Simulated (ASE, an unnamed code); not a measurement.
## Priceite (P2_1/c), Ca2B5H7O13 (108 atoms): from recipe to cell

The cell is an input for a DFT calculation. Recipe: Ca2B5H7O13, space group P2_1/c, measured structure (Crystallography Open Database), 1 x 1 x 1 conventional cells; every coordinate displaced by a Gaussian of 0.02 Å.

The cell that is wanted:

The cell holds 108 atoms: 8 Ca, 20 B, 28 H and 52 O. Its edges and angles: a = 11.580 Å, b = 6.984 Å, c = 12.352 Å, α = 90.0°, β = 110.6°, γ = 90.0°. It derives from Ca2B5H7O13 (P2_1/c), repeated 1×1×1.

```
Ca B H O
1.0
    11.58000    0.00000    0.00000
     0.00000    6.98440    0.00000
    -4.34050    0.00000   11.56425
Ca B H O
8 20 28 52
Direct
  0.01115 0.75889 0.58194
  0.99207 0.25937 0.92120
  0.99101 0.24097 0.42068
  0.00655 0.73778 0.07998
  0.31040 0.24719 0.37993
  0.69061 0.74186 0.12439
  0.69534 0.75419 0.62737
  0.30906 0.25591 0.88050
  0.24707 0.75516 0.35353
  0.75142 0.24669 0.14434
  0.74999 0.24894 0.64619
  0.24801 0.75156 0.85597
  0.01616 0.72682 0.32614
  0.98230 0.22604 0.17261
  0.98338 0.27424 0.67047
  0.01762 0.76989 0.82886
  0.18511 0.53386 0.48156
  0.81866 0.03076 0.02098
  0.81840 0.46572 0.51757
  0.18470 0.96602 0.97969
  0.30138 0.28309 0.62514
  0.69552 0.77906 0.87224
  0.69469 0.72158 0.37402
  0.30370 0.22104 0.12659
  0.28449 0.62402 0.68806
  0.70833 0.11845 0.80952
  0.71194 0.37796 0.30900
  0.28756 0.87908 0.18836
  0.47770 0.22480 0.63585
  0.52329 0.72529 0.86453
  0.52164 0.77547 0.36595
  0.48234 0.27221 0.13722
  0.31221 0.00791 0.70580
  0.68416 0.51408 0.79022
  0.68863 0.98615 0.29385
  0.31379 0.49254 0.20341
  0.25492 0.92704 0.48705
  0.73946 0.42615 0.01293
  0.74443 0.07035 0.51722
  0.25956 0.57094 0.98605
  0.89842 0.86761 0.37731
  0.09968 0.36835 0.11956
  0.09979 0.12868 0.62131
  0.89788 0.63054 0.87795
  0.89822 0.54548 0.23443
  0.10337 0.04820 0.26514
  0.10405 0.45185 0.76396
  0.89691 0.95592 0.73635
  0.55260 0.26054 0.43848
  0.44565 0.76428 0.05855
  0.44374 0.73834 0.55976
  0.55394 0.23801 0.93569
  0.53604 0.46500 0.39987
  0.46623 0.96368 0.10257
  0.46301 0.53273 0.59649
  0.53418 0.03756 0.90298
  0.50993 0.34394 0.39384
  0.49106 0.84744 0.10580
  0.49528 0.65252 0.60579
  0.51121 0.15187 0.89214
  0.32008 0.75599 0.77420
  0.67744 0.25053 0.72482
  0.67918 0.24021 0.22400
  0.32428 0.74336 0.27808
  0.29713 0.91521 0.43474
  0.70500 0.41937 0.06774
  0.70307 0.08427 0.56565
  0.29851 0.58486 0.93368
  0.26962 0.57271 0.42118
  0.73155 0.07172 0.08314
  0.73103 0.42770 0.58008
  0.26873 0.93231 0.92030
  0.11674 0.78524 0.28470
  0.88524 0.28296 0.21606
  0.88377 0.21500 0.71564
  0.11770 0.71436 0.78676
  0.98050 0.89384 0.38892
  0.02386 0.39545 0.11318
  0.01904 0.10887 0.61239
  0.97874 0.60933 0.88836
  0.90914 0.67484 0.22574
  0.09059 0.17521 0.27423
  0.08998 0.32467 0.77669
  0.91198 0.82671 0.72560
  0.05360 0.56552 0.40937
  0.94290 0.06187 0.09100
  0.94465 0.43873 0.59129
  0.05441 0.93166 0.91298
  0.21343 0.67562 0.58183
  0.78726 0.17229 0.91879
  0.78851 0.33546 0.41797
  0.21005 0.82511 0.08122
  0.19860 0.32896 0.52129
  0.80038 0.84136 0.98270
  0.80041 0.66719 0.47764
  0.19783 0.16644 0.02309
  0.26618 0.11474 0.67927
  0.73426 0.61719 0.81808
  0.73363 0.87778 0.31705
  0.26844 0.38341 0.18068
  0.40792 0.24660 0.59068
  0.59113 0.74941 0.90874
  0.59455 0.75040 0.41210
  0.40938 0.25100 0.09062
  0.32885 0.43419 0.71543
  0.67254 0.93372 0.78287
  0.66853 0.56851 0.28431
  0.33051 0.06659 0.21521
```

Q: Which script makes it?

build.py (ASE 3.29.0):

```python
from ase.spacegroup import crystal

u = crystal(['Ca', 'Ca', 'B', 'B', 'B', 'B', 'B', 'H', 'H', 'H', 'H', 'H', 'H', 'H', 'O', 'O', 'O', 'O', 'O', 'O', 'O', 'O', 'O', 'O', 'O', 'O', 'O'], [[0.008, 0.75771, 0.57987], [0.30866, 0.24418, 0.37863], [0.249, 0.7492, 0.3541], [0.0181, 0.7255, 0.3284], [0.1845, 0.5344, 0.4811], [0.3032, 0.281, 0.6271], [0.2899, 0.6203, 0.6904], [0.4797, 0.2262, 0.6364], [0.3132, 0.0114, 0.7063], [0.2568, 0.9304, 0.4858], [0.8979, 0.8704, 0.3779], [0.8971, 0.5464, 0.2345], [0.5543, 0.2638, 0.44], [0.5328, 0.466, 0.3998], [0.5087, 0.3473, 0.395], [0.32, 0.7557, 0.7756], [0.2975, 0.9158, 0.4342], [0.2667, 0.5707, 0.4177], [0.1163, 0.7835, 0.286], [0.9794, 0.8926, 0.387], [0.9093, 0.6732, 0.2256], [0.0546, 0.5652, 0.4098], [0.2121, 0.6706, 0.5819], [0.1995, 0.3349, 0.5215], [0.267, 0.1177, 0.682], [0.4076, 0.2472, 0.5891], [0.3312, 0.4351, 0.7148]],
            spacegroup=14, setting=1, cellpar=[11.58, 6.9844, 12.352, 90, 110.573, 90])
atoms = u.repeat([1, 1, 1])
atoms.rattle(0.02, seed=70317)
atoms.wrap()
atoms.write('structure.xyz')
print(atoms.get_chemical_formula(), len(atoms), 'atoms; cell', atoms.cell.cellpar().round(3))
```

```console
$ python build.py
H28B20Ca8O52 108 atoms; cell [ 11.58    6.984  12.352  90.    110.573  90.   ]
```

Bonds by pair of elements; cutoffs follow the first minimum of g(r), held within bounds set by covalent radii, and pairs that aren't listed don't count as bonded:

```tsv
pair A-B	cutoff (Å)	bonds	mean length (Å)	spread (Å)	shortest (Å)	B about A	A about B
O-H	1.21	28	0.888	0.037	0.801	0.538	1
O-B	1.83	76	1.46	0.049	1.33	1.46	3.8
O-Ca	3.08	64	2.46	0.086	2.35	1.23	8
```

How many atoms have how many bonded neighbours:

```tsv
element	mean	1	2	3	4	8
B	3.8	0	0	4	16	0
Ca	8	0	0	0	0	8
H	1	28	0	0	0	0
O	3.23	0	4	32	16	0
```

What the underlying runs cost (Ca2B5H7O13, 108 atoms), on shared hosts:

| program | run | level | k-mesh | cutoff | hardware | wall time |
| --- | --- | --- | --- | --- | --- | --- |
| ASE | building the cell | – | – | – | 1 thread of Intel Xeon at 2.80GHz (Skylake/Cascade Lake) | 0.91 s |
| unnamed code | SCF and DOS | RPBE+D3(BJ) | 1×2×1 | 420 eV | 4 threads of Intel Xeon Platinum 8488C (Sapphire Rapids) | 18 s |

[Logs are printed without paths, hosts, clocks, repeated set-up lines and the standing remarks that a program may print on its own settings, such as how far it seeks lower states.]

[Hosts, paths, dates, database ids (printed as entryN), source tags and the programs' standing remarks are cut or masked in the printed files.]
